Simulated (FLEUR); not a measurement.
# CaMn2As2: a ladder in all numerical settings together

Two starts of CaMn2As2 are run at each rung of all numerical settings together. Which rung is enough?

Main program and level: FLEUR MaX-R8.1; PBE; all-electron FLAPW, Dirac cores, scalar-relativistic bands.

Report form: the programs' logs are mostly left out.

## 1. Set-up

The structure is trigonal, space group P-3m1 (No. 164). The conventional cell has a = 4.000 Å, b = 4.000 Å, c = 6.996 Å, α = 90.00°, β = 90.00°, γ = 120.00°. Nearest to Ca lie 6 As at 2.99 Å. Mn has 4 As at 2.41 to 2.44 Å nearest. As has 4 Mn at 2.41 to 2.44 Å and 3 Ca at 2.99 Å nearest. Farther neighbours are not listed.

Structure file:

```xyz
5
Lattice="4.0003 0.0000 0.0000 -2.0002 3.4644 0.0000 0.0000 0.0000 6.9955" Properties=species:S:1:pos:R:3 pbc="T T T"
Ca    0.0000    0.0000    0.0000
Mn    0.0000    2.3096    4.3083
Mn    2.0002    1.1548    2.6872
As    2.0002    1.1548    5.1004
As    0.0000    2.3096    1.8951
```

The cell comes from a database of computed structures and need not be the stable phase.

## 2. Rung 1 (Kmax 2.4 1/bohr, mesh 4×4×2), start ferro ++

Kmax, the angular cutoffs and the mesh rise along the ladder, not all at every rung.

inpgen writes inp.xml from crystal.txt; cutoffs, mixing, functional, smearing and local orbitals are then set in the file. The k list default-1 (kpts.xml, not shown) is a Γ-centred 4×4×2 mesh; where the ranks do not divide the number of points, some are split in two of half the weight.

inp.xml

```
<?xml version="1.0" encoding="UTF-8" standalone="no"?>
<fleurInput fleurInputVersion="0.39">
   <comment>
      CaMn2As2
   </comment>
   <calculationSetup>
      <cutoffs Kmax="2.4" Gmax="7.2" GmaxXC="7.2" numbands="0"/>
      <scfLoop itmax="90" minDistance="0.00002" maxIterBroyd="15" imix="Anderson" alpha="0.05" precondParam="0.0" spinf="2.0" sdNocoIR="T"/>
      <coreElectrons ctail="T" frcor="F" kcrel="0" coretail_lmax="0"/>
      <xcFunctional name="pbe" relativisticCorrections="F"/>
      <magnetism jspins="2"/>
      <soc l_soc="F" theta="0.0" phi="0.0" spav="F"/>
      <expertModes spex="0" secvar="F"/>
      <geometryOptimization l_f="F" forcealpha="1.0" forcemix="BFGS" epsdisp="0.00001" epsforce="0.00001"/>
      <ldaU l_linMix="F" mixParam="0.05" spinf="1.0"/>
   </calculationSetup>
   <cell>
      <bzIntegration valenceElectrons="70.0" mode="hist" fermiSmearingEnergy="0.00293995">
         <kPointListSelection listName="default-1"/>
         <xi:include xmlns:xi="http://www.w3.org/2001/XInclude" href="kpts.xml"> </xi:include>
      </bzIntegration>
      <xi:include xmlns:xi="http://www.w3.org/2001/XInclude" href="sym.xml"> </xi:include>
      <bulkLattice scale="1.0">
         <bravaisMatrix>
            <row-1>    7.5595426828929027     0.0000000000566918     0.0000000000000000</row-1>
            <row-2>   -3.7797713414936944     6.5467560043468911     0.0000000000000000</row-2>
            <row-3>    0.0000000000000000     0.0000000000000000    13.2196452450536608</row-3>
         </bravaisMatrix>
      </bulkLattice>
   </cell>
   <atomSpecies>
      <species name="Calcium (Ca)" element="Ca" atomicNumber="20">
         <mtSphere radius="2.8" gridPoints="925" logIncrement="0.013"/>
         <atomicCutoffs lmax="6" lnonsphr="4"/>
         <electronConfig flipSpins="F">
            <coreConfig>(1s1/2) (2s1/2) (2p1/2) (2p3/2)</coreConfig>
            <valenceConfig>(3s1/2) (3p1/2) (3p3/2) (4s1/2)</valenceConfig>
         </electronConfig>
         <energyParameters s="4" p="4" d="3" f="4"/>
         <lo type="SCLO" l="0" n="3" eDeriv="0"/>
         <lo type="SCLO" l="1" n="3" eDeriv="0"/>
      </species>
      <species name="Manganese 3.502" element="Mn" atomicNumber="25">
         <mtSphere radius="2.22" gridPoints="735" logIncrement="0.016"/>
         <atomicCutoffs lmax="6" lnonsphr="4"/>
         <electronConfig flipSpins="F">
            <coreConfig>(1s1/2) (2s1/2) (2p1/2) (2p3/2)</coreConfig>
            <valenceConfig>(3s1/2) (3p1/2) (3p3/2) (4s1/2) (3d3/2) (3d5/2)</valenceConfig>
            <stateOccupation state="(3d3/2)" spinUp="1.251" spinDown="0.749"/>
            <stateOccupation state="(3d5/2)" spinUp="3.0" spinDown="0.0"/>
         </electronConfig>
         <energyParameters s="4" p="4" d="3" f="4"/>
         <lo type="SCLO" l="0" n="3" eDeriv="0"/>
         <lo type="SCLO" l="1" n="3" eDeriv="0"/>
      </species>
      <species name="Arsenic (As)" element="As" atomicNumber="33">
         <mtSphere radius="2.22" gridPoints="735" logIncrement="0.017"/>
         <atomicCutoffs lmax="6" lnonsphr="4"/>
         <electronConfig flipSpins="F">
            <coreConfig>(1s1/2) (2s1/2) (2p1/2) (2p3/2) (3s1/2) (3p1/2) (3p3/2)</coreConfig>
            <valenceConfig>(4s1/2) (3d3/2) (3d5/2) (4p1/2) (4p3/2)</valenceConfig>
            <stateOccupation state="(4p1/2)" spinUp="0.500000" spinDown="0.500000"/>
            <stateOccupation state="(4p3/2)" spinUp="1.000000" spinDown="1.000000"/>
         </electronConfig>
         <energyParameters s="4" p="4" d="3" f="4"/>
      </species>
   </atomSpecies>
   <atomGroups>
      <atomGroup species="Calcium (Ca)">
         <relPos label="                   1">.0000000000 .0000000000 .0000000000</relPos>
         <force calculate="T" relaxXYZ="TTT"/>
      </atomGroup>
      <atomGroup species="Manganese 3.502">
         <relPos label="                   2">1.000/3.000 -1.000/3.000 -.3841310000</relPos>
         <relPos label="                   3">-1.000/3.000 1.000/3.000 .3841310000</relPos>
         <force calculate="T" relaxXYZ="TTT"/>
      </atomGroup>
      <atomGroup species="Arsenic (As)">
         <relPos label="                   4">-1.000/3.000 1.000/3.000 -.2709010000</relPos>
         <relPos label="                   5">1.000/3.000 -1.000/3.000 .2709010000</relPos>
         <force calculate="T" relaxXYZ="TTT"/>
      </atomGroup>
   </atomGroups>
   <output dos="F" band="F" slice="F">
      <bandDOS minEnergy="-.5*Htr" maxEnergy="0.5*Htr" sigma="0.015" storeEVData="T"/>
      <plotting iplot="0" polar="F">
         <plot TwoD="T" vec1="  1.0  0.0  0.0" vec2="  0.0  1.0  0.0" vec3="  0.0  0.0  1.0" zero="  0.0  0.0  0.0" file="plot"/>
      </plotting>
      <moessbauerParams electricFieldGradient="F" isomerShift="F" coreHyperfine="F" valenceHyperfine="F"/>
   </output>
</fleurInput>
```

crystal.txt

```
CaMn2As2
&input film=F cartesian=F /
4.00033771269  0.00000000003  0.00000000000
-2.00016885637  3.46439408289  0.00000000000
0.00000000000  0.00000000000  6.99553500000
1.8897261246
1.0 1.0 1.0

5
20 0.00000000000  0.00000000000  0.00000000000
25 0.33333333333  0.66666666667  0.61586900000 : 3.502
25 0.66666666667  0.33333333333  0.38413100000 : 3.502
33 0.66666666667  0.33333333333  0.72909900000
33 0.33333333333  0.66666666667  0.27090100000

&kpt div1=4 div2=4 div3=2 gamma=T /
```

Run with:

```sh
$ OMP_NUM_THREADS=1 inpgen -f crystal.txt > inpgen.log  # inp.xml is then edited as shown
$ OMP_NUM_THREADS=1 mpirun -n 4 fleur_MPI > fleur.log
```

Run time: 7.4 s. Hardware: 4 MPI ranks of Intel Xeon 6975P-C (Granite Rapids), shared host; peak memory 0.24 GiB.

Spin moment in the muffin-tin sphere by atom:

```tsv
atom	spin moment in the muffin-tin sphere (μB)
Ca1	0.05
Mn2	2.76
Mn3	2.76
As4	-0.06
As5	-0.06
```

This step gave:

- free energy: -204598.8286 eV
- program's band gap on this mesh (in a metal only a level spacing): 0.01401 eV
- magnetization: 6.420 μB
- final state: ferromagnetic, with opposed induced moments

After 26 cycles the largest moment stands at 2.76 μB.

## 3. Rung 1 (Kmax 2.4 1/bohr, mesh 4×4×2), start antiferro +-

The second start gives the energy difference between the two end states, the quantity that is followed up the ladder.

Changes to inp.xml since step 2:

```diff
@@ -55,2 +55,15 @@
       </species>
+      <species name="Manganese -3.502" element="Mn" atomicNumber="25">
+         <mtSphere radius="2.22" gridPoints="735" logIncrement="0.016"/>
+         <atomicCutoffs lmax="6" lnonsphr="4"/>
+         <electronConfig flipSpins="F">
+            <coreConfig>(1s1/2) (2s1/2) (2p1/2) (2p3/2)</coreConfig>
+            <valenceConfig>(3s1/2) (3p1/2) (3p3/2) (4s1/2) (3d3/2) (3d5/2)</valenceConfig>
+            <stateOccupation state="(3d3/2)" spinUp="0.749" spinDown="1.251"/>
+            <stateOccupation state="(3d5/2)" spinUp="0.0" spinDown="3.0"/>
+         </electronConfig>
+         <energyParameters s="4" p="4" d="3" f="4"/>
+         <lo type="SCLO" l="0" n="3" eDeriv="0"/>
+         <lo type="SCLO" l="1" n="3" eDeriv="0"/>
+      </species>
       <species name="Arsenic (As)" element="As" atomicNumber="33">
@@ -74,2 +87,5 @@
          <relPos label="                   2">1.000/3.000 -1.000/3.000 -.3841310000</relPos>
+         <force calculate="T" relaxXYZ="TTT"/>
+      </atomGroup>
+      <atomGroup species="Manganese -3.502">
          <relPos label="                   3">-1.000/3.000 1.000/3.000 .3841310000</relPos>
@@ -79,2 +95,5 @@
          <relPos label="                   4">-1.000/3.000 1.000/3.000 -.2709010000</relPos>
+         <force calculate="T" relaxXYZ="TTT"/>
+      </atomGroup>
+      <atomGroup species="Arsenic (As)">
          <relPos label="                   5">1.000/3.000 -1.000/3.000 .2709010000</relPos>
```

Changes to crystal.txt since step 2:

```diff
@@ -11,3 +11,3 @@
 25 0.33333333333  0.66666666667  0.61586900000 : 3.502
-25 0.66666666667  0.33333333333  0.38413100000 : 3.502
+25 0.66666666667  0.33333333333  0.38413100000 : -3.502
 33 0.66666666667  0.33333333333  0.72909900000
```

It took 9.9 s on 4 MPI ranks; peak memory 0.27 GiB.

Spin moment in the muffin-tin sphere by atom:

```tsv
atom	spin moment in the muffin-tin sphere (μB)
Ca1	0.00
Mn2	3.04
Mn3	-3.04
As4	-0.02
As5	0.02
```

This step gave:

- free energy: -204599.3531 eV
- program's band gap on this mesh (in a metal only a level spacing): 0.04139 eV
- magnetization: 0 μB
- final state: antiferromagnetic

This start lies -262.3 meV a seeded atom from the first; its largest moment is 3.04 μB.

## 4. Rung 2 (Kmax 2.95 1/bohr, mesh 6×6×6), start ferro ++

The k list default-1 (kpts.xml, not shown) is a Γ-centred 6×6×6 mesh.

Changes to inp.xml since step 3:

```diff
@@ -6,3 +6,3 @@
    <calculationSetup>
-      <cutoffs Kmax="2.4" Gmax="7.2" GmaxXC="7.2" numbands="0"/>
+      <cutoffs Kmax="2.95" Gmax="8.9" GmaxXC="8.9" numbands="0"/>
       <scfLoop itmax="90" minDistance="0.00002" maxIterBroyd="15" imix="Anderson" alpha="0.05" precondParam="0.0" spinf="2.0" sdNocoIR="T"/>
@@ -33,3 +33,3 @@
          <mtSphere radius="2.8" gridPoints="925" logIncrement="0.013"/>
-         <atomicCutoffs lmax="6" lnonsphr="4"/>
+         <atomicCutoffs lmax="6" lnonsphr="6"/>
          <electronConfig flipSpins="F">
@@ -44,3 +44,3 @@
          <mtSphere radius="2.22" gridPoints="735" logIncrement="0.016"/>
-         <atomicCutoffs lmax="6" lnonsphr="4"/>
+         <atomicCutoffs lmax="6" lnonsphr="6"/>
          <electronConfig flipSpins="F">
@@ -55,18 +55,5 @@
       </species>
-      <species name="Manganese -3.502" element="Mn" atomicNumber="25">
-         <mtSphere radius="2.22" gridPoints="735" logIncrement="0.016"/>
-         <atomicCutoffs lmax="6" lnonsphr="4"/>
-         <electronConfig flipSpins="F">
-            <coreConfig>(1s1/2) (2s1/2) (2p1/2) (2p3/2)</coreConfig>
-            <valenceConfig>(3s1/2) (3p1/2) (3p3/2) (4s1/2) (3d3/2) (3d5/2)</valenceConfig>
-            <stateOccupation state="(3d3/2)" spinUp="0.749" spinDown="1.251"/>
-            <stateOccupation state="(3d5/2)" spinUp="0.0" spinDown="3.0"/>
-         </electronConfig>
-         <energyParameters s="4" p="4" d="3" f="4"/>
-         <lo type="SCLO" l="0" n="3" eDeriv="0"/>
-         <lo type="SCLO" l="1" n="3" eDeriv="0"/>
-      </species>
       <species name="Arsenic (As)" element="As" atomicNumber="33">
          <mtSphere radius="2.22" gridPoints="735" logIncrement="0.017"/>
-         <atomicCutoffs lmax="6" lnonsphr="4"/>
+         <atomicCutoffs lmax="6" lnonsphr="6"/>
          <electronConfig flipSpins="F">
@@ -87,5 +74,2 @@
          <relPos label="                   2">1.000/3.000 -1.000/3.000 -.3841310000</relPos>
-         <force calculate="T" relaxXYZ="TTT"/>
-      </atomGroup>
-      <atomGroup species="Manganese -3.502">
          <relPos label="                   3">-1.000/3.000 1.000/3.000 .3841310000</relPos>
@@ -95,5 +79,2 @@
          <relPos label="                   4">-1.000/3.000 1.000/3.000 -.2709010000</relPos>
-         <force calculate="T" relaxXYZ="TTT"/>
-      </atomGroup>
-      <atomGroup species="Arsenic (As)">
          <relPos label="                   5">1.000/3.000 -1.000/3.000 .2709010000</relPos>
```

Changes to crystal.txt since step 3:

```diff
@@ -11,3 +11,3 @@
 25 0.33333333333  0.66666666667  0.61586900000 : 3.502
-25 0.66666666667  0.33333333333  0.38413100000 : -3.502
+25 0.66666666667  0.33333333333  0.38413100000 : 3.502
 33 0.66666666667  0.33333333333  0.72909900000
@@ -15,2 +15,2 @@
 
-&kpt div1=4 div2=4 div3=2 gamma=T /
+&kpt div1=6 div2=6 div3=6 gamma=T /
```

It took 21 s on 4 MPI ranks; peak memory 0.27 GiB.

Numbers from this step:

```yaml
free_energy: -204624.1141 eV
program_s_band_gap_on_this_mesh_in_a_metal_only_a_level_spacing: 0.05060 eV
magnetization: 5.598 μB
final_state: ferromagnetic, with opposed induced moments
largest_moment: 2.673 μB
```

The largest moment moves by -0.09 μB from rung 1, at 2.9 times its CPU time.

## 5. Rung 2 (Kmax 2.95 1/bohr, mesh 6×6×6), start antiferro +-

Changes to inp.xml since step 4:

```diff
@@ -55,2 +55,15 @@
       </species>
+      <species name="Manganese -3.502" element="Mn" atomicNumber="25">
+         <mtSphere radius="2.22" gridPoints="735" logIncrement="0.016"/>
+         <atomicCutoffs lmax="6" lnonsphr="6"/>
+         <electronConfig flipSpins="F">
+            <coreConfig>(1s1/2) (2s1/2) (2p1/2) (2p3/2)</coreConfig>
+            <valenceConfig>(3s1/2) (3p1/2) (3p3/2) (4s1/2) (3d3/2) (3d5/2)</valenceConfig>
+            <stateOccupation state="(3d3/2)" spinUp="0.749" spinDown="1.251"/>
+            <stateOccupation state="(3d5/2)" spinUp="0.0" spinDown="3.0"/>
+         </electronConfig>
+         <energyParameters s="4" p="4" d="3" f="4"/>
+         <lo type="SCLO" l="0" n="3" eDeriv="0"/>
+         <lo type="SCLO" l="1" n="3" eDeriv="0"/>
+      </species>
       <species name="Arsenic (As)" element="As" atomicNumber="33">
@@ -74,2 +87,5 @@
          <relPos label="                   2">1.000/3.000 -1.000/3.000 -.3841310000</relPos>
+         <force calculate="T" relaxXYZ="TTT"/>
+      </atomGroup>
+      <atomGroup species="Manganese -3.502">
          <relPos label="                   3">-1.000/3.000 1.000/3.000 .3841310000</relPos>
@@ -79,2 +95,5 @@
          <relPos label="                   4">-1.000/3.000 1.000/3.000 -.2709010000</relPos>
+         <force calculate="T" relaxXYZ="TTT"/>
+      </atomGroup>
+      <atomGroup species="Arsenic (As)">
          <relPos label="                   5">1.000/3.000 -1.000/3.000 .2709010000</relPos>
```

Changes to crystal.txt since step 4:

```diff
@@ -11,3 +11,3 @@
 25 0.33333333333  0.66666666667  0.61586900000 : 3.502
-25 0.66666666667  0.33333333333  0.38413100000 : 3.502
+25 0.66666666667  0.33333333333  0.38413100000 : -3.502
 33 0.66666666667  0.33333333333  0.72909900000
```

Elapsed: 28 s, on 4 MPI ranks; peak memory 0.32 GiB.

Read from the output:

```
free energy                                                       : -204624.6802 eV
program's band gap on this mesh (in a metal only a level spacing) : 2.00e-10 eV
magnetization                                                     : 0 μB
final state                                                       : antiferromagnetic
largest moment                                                    : 3.307 μB
```

This start lies -283.0 meV a seeded atom from the first, a change of -20.7 meV since rung 1; its largest moment is 3.31 μB.

## 6. Rung 3 (Kmax 3.69 1/bohr, mesh 8×8×4), start ferro ++

The k list default-1 (kpts.xml, not shown) is a Γ-centred 8×8×4 mesh.

Changes to inp.xml since step 5:

```diff
@@ -6,3 +6,3 @@
    <calculationSetup>
-      <cutoffs Kmax="2.95" Gmax="8.9" GmaxXC="8.9" numbands="0"/>
+      <cutoffs Kmax="3.69" Gmax="11.1" GmaxXC="11.1" numbands="0"/>
       <scfLoop itmax="90" minDistance="0.00002" maxIterBroyd="15" imix="Anderson" alpha="0.05" precondParam="0.0" spinf="2.0" sdNocoIR="T"/>
@@ -33,3 +33,3 @@
          <mtSphere radius="2.8" gridPoints="925" logIncrement="0.013"/>
-         <atomicCutoffs lmax="6" lnonsphr="6"/>
+         <atomicCutoffs lmax="8" lnonsphr="6"/>
          <electronConfig flipSpins="F">
@@ -44,3 +44,3 @@
          <mtSphere radius="2.22" gridPoints="735" logIncrement="0.016"/>
-         <atomicCutoffs lmax="6" lnonsphr="6"/>
+         <atomicCutoffs lmax="8" lnonsphr="6"/>
          <electronConfig flipSpins="F">
@@ -55,18 +55,5 @@
       </species>
-      <species name="Manganese -3.502" element="Mn" atomicNumber="25">
-         <mtSphere radius="2.22" gridPoints="735" logIncrement="0.016"/>
-         <atomicCutoffs lmax="6" lnonsphr="6"/>
-         <electronConfig flipSpins="F">
-            <coreConfig>(1s1/2) (2s1/2) (2p1/2) (2p3/2)</coreConfig>
-            <valenceConfig>(3s1/2) (3p1/2) (3p3/2) (4s1/2) (3d3/2) (3d5/2)</valenceConfig>
-            <stateOccupation state="(3d3/2)" spinUp="0.749" spinDown="1.251"/>
-            <stateOccupation state="(3d5/2)" spinUp="0.0" spinDown="3.0"/>
-         </electronConfig>
-         <energyParameters s="4" p="4" d="3" f="4"/>
-         <lo type="SCLO" l="0" n="3" eDeriv="0"/>
-         <lo type="SCLO" l="1" n="3" eDeriv="0"/>
-      </species>
       <species name="Arsenic (As)" element="As" atomicNumber="33">
          <mtSphere radius="2.22" gridPoints="735" logIncrement="0.017"/>
-         <atomicCutoffs lmax="6" lnonsphr="6"/>
+         <atomicCutoffs lmax="8" lnonsphr="6"/>
          <electronConfig flipSpins="F">
@@ -87,5 +74,2 @@
          <relPos label="                   2">1.000/3.000 -1.000/3.000 -.3841310000</relPos>
-         <force calculate="T" relaxXYZ="TTT"/>
-      </atomGroup>
-      <atomGroup species="Manganese -3.502">
          <relPos label="                   3">-1.000/3.000 1.000/3.000 .3841310000</relPos>
@@ -95,5 +79,2 @@
          <relPos label="                   4">-1.000/3.000 1.000/3.000 -.2709010000</relPos>
-         <force calculate="T" relaxXYZ="TTT"/>
-      </atomGroup>
-      <atomGroup species="Arsenic (As)">
          <relPos label="                   5">1.000/3.000 -1.000/3.000 .2709010000</relPos>
```

Changes to crystal.txt since step 5:

```diff
@@ -11,3 +11,3 @@
 25 0.33333333333  0.66666666667  0.61586900000 : 3.502
-25 0.66666666667  0.33333333333  0.38413100000 : -3.502
+25 0.66666666667  0.33333333333  0.38413100000 : 3.502
 33 0.66666666667  0.33333333333  0.72909900000
@@ -15,2 +15,2 @@
 
-&kpt div1=6 div2=6 div3=6 gamma=T /
+&kpt div1=8 div2=8 div3=4 gamma=T /
```

It took 64 s on 4 MPI ranks; peak memory 0.35 GiB; 4.3 min of CPU time.

Read from the output:

```yaml
free_energy: -204628.3942 eV
program_s_band_gap_on_this_mesh_in_a_metal_only_a_level_spacing: 0.005689 eV
magnetization: 5.482 μB
final_state: ferromagnetic, with opposed induced moments
largest_moment: 2.677 μB
```

The largest moment is that of rung 2, at 3.0 times its CPU time.

[end of part 1 of 2]

[Logs and program files are shortened in this print: banners, set-up blocks, solver, clock and traceback lines can be left out without a mark of their own.]

[Logs are printed without paths, hosts, clocks, repeated set-up lines and the standing remarks that a program may print on its own settings, such as how far it seeks lower states.]

[Hosts, paths, dates, database ids (printed as entryN), source tags and the programs' standing remarks are cut or masked in the printed files.]

[Where a cell is said to come from a database of computed structures, the database is the Materials Project.]
